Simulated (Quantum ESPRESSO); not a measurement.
# The valence band of BaZrO3 as photoemission sees it, part 9 of 18

Aim: the valence spectrum of BaZrO3 from He I to hard X-rays, and which orbitals make each feature.

Quantum ESPRESSO 7.5; DFT, PBE, plane waves, ultrasoft GBRV pseudopotentials, scalar-relativistic (the session's first sound run).

So far. Step 5 (The base run: bands): On this path the gap is indirect, 3.23 eV, with the valence top at R and the conduction bottom at Γ. The least direct gap is 3.44 eV. Step 6 (With spin–orbit coupling: self-consistent run): The run ends at a pressure of 4.29 GPa.

### 10. With PBEsol: self-consistent run

This step: DFT, PBEsol, plane waves, ultrasoft GBRV pseudopotentials, scalar-relativistic (Quantum ESPRESSO 7.5).

The run is repeated with PBEsol on the same cell, to see how much the levels hang on the functional.

scf.in reads:

```
&control
  calculation = 'scf'
  prefix = 'pes'
  outdir = './tmp'
  pseudo_dir = './pp'
  tprnfor = .true.
  tstress = .true.
/
&system
  ibrav = 0
  nat = 5
  ntyp = 3
  ecutwfc = 40.0
  ecutrho = 200.0
  occupations = 'smearing'
  nbnd = 34
  smearing = 'fd'
  degauss = 0.00147
/
&electrons
  conv_thr = 3e-08
  mixing_beta = 0.5
  electron_maxstep = 120
/
ATOMIC_SPECIES
Ba 137.3270 ba_pbesol_v1.uspp.F.UPF
Zr 91.2240 zr_pbesol_v1.uspp.F.UPF
O 15.9990 o_pbesol_v1.2.uspp.F.UPF
CELL_PARAMETERS angstrom
 4.191340000 0.000000000 0.000000000
 0.000000000 4.191340000 0.000000000
 0.000000000 0.000000000 4.191340000
ATOMIC_POSITIONS crystal
Ba 0.000000000 0.000000000 0.000000000
Zr 0.500000000 0.500000000 0.500000000
O 0.500000000 0.500000000 0.000000000
O 0.500000000 0.000000000 0.500000000
O 0.000000000 0.500000000 0.500000000
K_POINTS automatic
6 6 6 0 0 0
```

Run with:

```
> OMP_NUM_THREADS=1 mpirun -n 4 pw.x -nk 4 -in scf.in > scf.out
```

Output:

```text
[banner, memory and clock lines left out]
Program PWSCF v.7.5 starts

          URL

     Message from routine setup:
     using ibrav=0 with symmetry is DISCOURAGED, use correct ibrav instead

     G-vector sticks info

     bravais-lattice index     =            0
     lattice parameter (alat)  =       7.9205  a.u.
     unit-cell volume          =     496.8843 (a.u.)^3
     number of atoms/cell      =            5
     number of atomic types    =            3
     number of electrons       =        40.00
     number of Kohn-Sham states=           34
     kinetic-energy cutoff     =      40.0000  Ry
     charge density cutoff     =     200.0000  Ry
     scf convergence threshold =      3.0E-08
     mixing beta               =       0.5000
     number of iterations used =            8  plain     mixing
     Exchange-correlation= SLA  PW   PSX  PSC
                           (   1   4  10   8   0   0   0)

     celldm(1)=   7.920485  celldm(2)=   0.000000  celldm(3)=   0.000000
     celldm(4)=   0.000000  celldm(5)=   0.000000  celldm(6)=   0.000000

     crystal axes: (cart. coord. in units of alat)
               a(1) = (   1.000000   0.000000   0.000000 )
               a(2) = (   0.000000   1.000000   0.000000 )
               a(3) = (   0.000000   0.000000   1.000000 )

     reciprocal axes: (cart. coord. in units 2 pi/alat)
               b(1) = (  1.000000  0.000000  0.000000 )
               b(2) = (  0.000000  1.000000  0.000000 )
               b(3) = (  0.000000  0.000000  1.000000 )

     PseudoPot. # 1 for Ba read from file:
     ./pp/ba_pbesol_v1.uspp.F.UPF
     Pseudo is Ultrasoft + core correction, Zval = 10.0
     Generated by new atomic code, or converted to UPF format
     Using radial grid of  907 points,  7 beta functions with:
                l(1) =   0
                l(2) =   0
                l(3) =   1
                l(4) =   1
                l(5) =   2
                l(6) =   2
                l(7) =   3
     Q(r) pseudized with  6 coefficients,  rinner =    1.700   1.700   1.700
                                                       1.700   1.700   1.700
                                                       1.700

     PseudoPot. # 2 for Zr read from file:
     ./pp/zr_pbesol_v1.uspp.F.UPF
     Pseudo is Ultrasoft + core correction, Zval = 12.0
     Generated by new atomic code, or converted to UPF format
     Using radial grid of  887 points,  6 beta functions with:
                l(1) =   0
                l(2) =   0
                l(3) =   1
                l(4) =   1
                l(5) =   2
                l(6) =   2
     Q(r) pseudized with  6 coefficients,  rinner =    1.200   1.200   1.200
                                                       1.200   1.200

     PseudoPot. # 3 for O  read from file:
     ./pp/o_pbesol_v1.2.uspp.F.UPF
     Pseudo is Ultrasoft + core correction, Zval =  6.0
     Generated by new atomic code, or converted to UPF format
     Using radial grid of  737 points,  5 beta functions with:
                l(1) =   0
                l(2) =   0
                l(3) =   1
                l(4) =   1
                l(5) =   2
     Q(r) pseudized with  8 coefficients,  rinner =    0.900   0.900   0.900
                                                       0.900   0.900

     atomic species   valence    mass     pseudopotential
     Ba               10.00   137.32700     Ba( 1.00)
     Zr               12.00    91.22400     Zr( 1.00)
     O                 6.00    15.99900     O ( 1.00)

     48 Sym. Ops., with inversion, found

   Cartesian axes

     site n.     atom                  positions (alat units)
         1        Ba     tau(   1) = (   0.0000000   0.0000000   0.0000000  )
         2        Zr     tau(   2) = (   0.5000000   0.5000000   0.5000000  )
         3        O      tau(   3) = (   0.5000000   0.5000000   0.0000000  )
         4        O      tau(   4) = (   0.5000000   0.0000000   0.5000000  )
         5        O      tau(   5) = (   0.0000000   0.5000000   0.5000000  )

     number of k points=    20  Fermi-Dirac smearing, width (Ry)=  0.0015
                       cart. coord. in units 2pi/alat
        k(    1) = (   0.0000000   0.0000000   0.0000000), wk =   0.0092593
        k(    2) = (   0.0000000   0.0000000   0.1666667), wk =   0.0555556
        k(    3) = (   0.0000000   0.0000000   0.3333333), wk =   0.0555556
        k(    4) = (   0.0000000   0.0000000  -0.5000000), wk =   0.0277778
        k(    5) = (   0.0000000   0.1666667   0.1666667), wk =   0.1111111
        k(    6) = (   0.0000000   0.1666667   0.3333333), wk =   0.2222222
        k(    7) = (   0.0000000   0.1666667  -0.5000000), wk =   0.1111111
        k(    8) = (   0.0000000   0.3333333   0.3333333), wk =   0.1111111
        k(    9) = (   0.0000000   0.3333333  -0.5000000), wk =   0.1111111
        k(   10) = (   0.0000000  -0.5000000  -0.5000000), wk =   0.0277778
        k(   11) = (   0.1666667   0.1666667   0.1666667), wk =   0.0740741
        k(   12) = (   0.1666667   0.1666667   0.3333333), wk =   0.2222222
        k(   13) = (   0.1666667   0.1666667  -0.5000000), wk =   0.1111111
        k(   14) = (   0.1666667   0.3333333   0.3333333), wk =   0.2222222
        k(   15) = (   0.1666667   0.3333333  -0.5000000), wk =   0.2222222
        k(   16) = (   0.1666667  -0.5000000  -0.5000000), wk =   0.0555556
        k(   17) = (   0.3333333   0.3333333   0.3333333), wk =   0.0740741
        k(   18) = (   0.3333333   0.3333333  -0.5000000), wk =   0.1111111
        k(   19) = (   0.3333333  -0.5000000  -0.5000000), wk =   0.0555556
        k(   20) = (  -0.5000000  -0.5000000  -0.5000000), wk =   0.0092593

     Dense  grid:    23703 G-vectors     FFT dimensions: (  36,  36,  36)

     Smooth grid:    17071 G-vectors     FFT dimensions: (  32,  32,  32)

     Check: negative core charge=   -0.000003

     Initial potential from superposition of free atoms

     starting charge      39.9842, renormalised to      40.0000

     negative rho (up, down):  1.601E-01 0.000E+00
     Starting wfcs are   38 randomized atomic wfcs

     per-process dynamical memory:    44.4 Mb

     Self-consistent Calculation

     iteration #  1     ecut=    40.00 Ry     beta= 0.50
     Davidson diagonalization with overlap
     ethr =  1.00E-02,  avg # of iterations =  5.5

     negative rho (up, down):  1.589E-01 0.000E+00

     total energy              =    -266.23297647 Ry
     estimated scf accuracy    <       1.44997857 Ry

     iteration #  2     ecut=    40.00 Ry     beta= 0.50
     Davidson diagonalization with overlap
     ethr =  3.62E-03,  avg # of iterations =  2.3

     negative rho (up, down):  1.584E-01 0.000E+00

     total energy              =    -266.61041653 Ry
     estimated scf accuracy    <       0.91833686 Ry

     iteration #  3     ecut=    40.00 Ry     beta= 0.50
     Davidson diagonalization with overlap
     ethr =  2.30E-03,  avg # of iterations =  2.1

     negative rho (up, down):  1.585E-01 0.000E+00

     total energy              =    -266.78294156 Ry
     estimated scf accuracy    <       0.01575400 Ry

     iteration #  4     ecut=    40.00 Ry     beta= 0.50
     Davidson diagonalization with overlap
     ethr =  3.94E-05,  avg # of iterations =  6.7

     negative rho (up, down):  1.586E-01 0.000E+00

     total energy              =    -266.78540890 Ry
     estimated scf accuracy    <       0.00097295 Ry

     iteration #  5     ecut=    40.00 Ry     beta= 0.50
     Davidson diagonalization with overlap
     c_bands:  1 eigenvalues not converged
     ethr =  2.43E-06,  avg # of iterations =  7.5

     negative rho (up, down):  1.585E-01 0.000E+00

     total energy              =    -266.78530771 Ry
     estimated scf accuracy    <       0.00025672 Ry

     iteration #  6     ecut=    40.00 Ry     beta= 0.50
     Davidson diagonalization with overlap
     ethr =  6.42E-07,  avg # of iterations =  3.0

     negative rho (up, down):  1.584E-01 0.000E+00

     total energy              =    -266.78538060 Ry
     estimated scf accuracy    <       0.00005171 Ry

     iteration #  7     ecut=    40.00 Ry     beta= 0.50
     Davidson diagonalization with overlap
     ethr =  1.29E-07,  avg # of iterations =  2.0

     negative rho (up, down):  1.584E-01 0.000E+00

     total energy              =    -266.78539186 Ry
     estimated scf accuracy    <       0.00000105 Ry

     iteration #  8     ecut=    40.00 Ry     beta= 0.50
     Davidson diagonalization with overlap
     ethr =  2.63E-09,  avg # of iterations =  2.0

     negative rho (up, down):  1.584E-01 0.000E+00

     End of self-consistent calculation

          k = 0.0000 0.0000 0.0000 (  2103 PWs)   bands (ev):

   -37.0791 -15.3385 -15.2901 -15.2901 -15.2901  -6.4482  -6.1558  -6.1558
    -0.4793  -0.4793  -0.4793   8.3383   8.3383   8.3383   8.7775   8.7775
     8.7775   9.5819   9.5819   9.5819  12.9376  12.9376  12.9376  14.4178
    14.4178  15.5828  17.2839  17.2839  18.3662  18.3662  18.3662  20.3227
    20.6964  20.6964

          k = 0.0000 0.0000 0.1667 (  2108 PWs)   bands (ev):

   -37.0783 -15.4598 -15.2883 -15.2883 -15.2165  -6.4553  -6.1494  -5.9686
    -0.4613  -0.4613  -0.4264   7.8889   8.2449   8.2449   8.5318   8.5318
     8.5839   8.9225   9.4944   9.4944  13.0233  13.5492  13.5492  14.8443
    14.8553  16.1729  17.2843  18.0181  18.1057  18.4618  18.4618  20.4955
    20.4983  20.7410

          k = 0.0000 0.0000 0.3333 (  2108 PWs)   bands (ev):

   -37.0769 -15.6074 -15.2846 -15.2846 -15.1588  -6.5634  -6.1366  -5.4653
    -0.4249  -0.4249  -0.3216   6.7312   8.0105   8.0105   8.1693   8.1693
     8.2145   8.2466   9.3864   9.3864  13.2153  14.7747  14.7747  15.7309
    15.8454  17.2787  17.4185  17.5345  18.4903  18.4904  19.3295  20.1889
    20.4290  20.7288

          k = 0.0000 0.0000-0.5000 (  2104 PWs)   bands (ev):

   -37.0761 -15.6716 -15.2828 -15.2828 -15.1373  -6.6249  -6.1302  -5.1842
    -0.4064  -0.4064  -0.2697   6.1225   7.8719   7.8719   7.9829   8.0381
     8.0381   8.0964   9.3498   9.3498  13.3250  15.4766  15.4766  16.2251
    16.4676  17.1383  17.2654  18.3596  18.3596  18.5306  19.2713  20.2226
    20.7429  20.7432

          k = 0.0000 0.1667 0.1667 (  2107 PWs)   bands (ev):

[...]
20.5276  20.5582

          k = 0.0000 0.1667 0.3333 (  2123 PWs)   bands (ev):

[...]
20.5304  20.5488

          k = 0.0000 0.1667-0.5000 (  2120 PWs)   bands (ev):

[...]
20.5358  20.6724

          k = 0.0000 0.3333 0.3333 (  2135 PWs)   bands (ev):

[...]
20.2494  20.7114

          k = 0.0000 0.3333-0.5000 (  2126 PWs)   bands (ev):

[...]
20.2192  20.5552

          k = 0.0000-0.5000-0.5000 (  2160 PWs)   bands (ev):

[...]
20.2365  20.2365

          k = 0.1667 0.1667 0.1667 (  2124 PWs)   bands (ev):

[...]
20.5508  20.5508

          k = 0.1667 0.1667 0.3333 (  2134 PWs)   bands (ev):

[...]
20.4567  20.5279

          k = 0.1667 0.1667-0.5000 (  2106 PWs)   bands (ev):

[...]
20.5264  20.5332

          k = 0.1667 0.3333 0.3333 (  2114 PWs)   bands (ev):

[...]
20.4246  20.6054

          k = 0.1667 0.3333-0.5000 (  2114 PWs)   bands (ev):

[...]
20.5010  20.6693

          k = 0.1667-0.5000-0.5000 (  2120 PWs)   bands (ev):

[...]
20.5671  20.7161

          k = 0.3333 0.3333 0.3333 (  2124 PWs)   bands (ev):

[...]
20.7934  20.7938

          k = 0.3333 0.3333-0.5000 (  2140 PWs)   bands (ev):

[...]
20.8007  20.8113

          k = 0.3333-0.5000-0.5000 (  2136 PWs)   bands (ev):

   -37.0711 -15.5240 -15.5240 -15.4626 -15.2136  -5.4950  -5.2355  -5.2355
    -0.8868  -0.8868  -0.8327   6.0464   6.1521   6.7849   6.9549   7.2888
     7.2888   9.5321   9.5321   9.7710  15.8704  15.8704  15.9265  16.6798
    16.9547  16.9547  18.2819  19.1678  19.8737  19.8737  20.0956  20.1747
    20.9319  20.9342

          k =-0.5000-0.5000-0.5000 (  2176 PWs)   bands (ev):

   -37.0704 -15.5215 -15.5215 -15.5215 -15.2043  -5.2051  -5.2051  -5.2051
    -0.9931  -0.9931  -0.9931   6.0504   6.0504   6.2610   7.2574   7.2574
     7.2574   9.7856   9.7856   9.7856  15.7754  15.7754  15.7754  16.7749
    16.7749  16.7749  19.0568  19.0568  20.0141  20.0141  20.0142  20.1953
    20.2875  20.9933

     the Fermi energy is    10.2298 ev

!    total energy              =    -266.78539207 Ry
     estimated scf accuracy    <       0.00000003 Ry
     smearing contrib. (-TS)   =      -0.00000000 Ry
     internal energy E=F+TS    =    -266.78539207 Ry

     The total energy is F=E-TS. E is the sum of the following terms:
     one-electron contribution =     -51.29398425 Ry
     hartree contribution      =      49.67277540 Ry
     xc contribution           =     -67.17522625 Ry
     ewald contribution        =    -197.98895698 Ry

     convergence has been achieved in   8 iterations

     negative rho (up, down):  1.584E-01 0.000E+00

     Forces acting on atoms (cartesian axes, Ry/au):

     atom    1 type  1   force =     0.00000000    0.00000000    0.00000000
     atom    2 type  2   force =     0.00000000    0.00000000    0.00000000
     atom    3 type  3   force =     0.00000000    0.00000000    0.00000000
     atom    4 type  3   force =     0.00000000    0.00000000    0.00000000
     atom    5 type  3   force =     0.00000000    0.00000000    0.00000000

     Total force =     0.000000     Total SCF correction =     0.000000

     Computing stress (Cartesian axis) and pressure

     negative rho (up, down):  1.584E-01 0.000E+00
          total   stress  (Ry/bohr**3)                   (kbar)     P=       -7.01
  -0.00004762   0.00000000   0.00000000           -7.01        0.00        0.00
   0.00000000  -0.00004762   0.00000000            0.00       -7.01        0.00
   0.00000000   0.00000000  -0.00004762            0.00        0.00       -7.01

     XML data file, charge density, pseudopotentials, collected wavefunctions

                                        0.00s GPU  (     214 calls)
```

Run time: 7.8 s. Hardware: 4 MPI ranks of Intel Xeon at 2.80GHz (Skylake/Cascade Lake), shared host; 31 s of CPU time.

Numbers from this step:

- free energy: -3629.8002 eV
- Fermi energy: 10.23 eV
- pressure: -0.701 GPa
- gap on the k-mesh: 3.152 eV

At this level the gap is 3.15 eV on the k-mesh of the self-consistent run, which can miss the band edges.

[end of part 9 of 18]

[Logs are printed without paths, hosts, clocks, repeated set-up lines and the standing remarks that a program may print on its own settings, such as how far it seeks lower states.]

[Hosts, paths, dates, database ids (printed as entryN), source tags and the programs' standing remarks are cut or masked in the printed files.]

[Maps of the electrostatic potential energy from the unnamed code leave out the sawtooth potential of an applied field or a dipole correction, so their vacuum need not be flat; work functions include it.]

[Peak lists hold at most the 14 tallest peaks of each spectrum; further lines can be left out.]
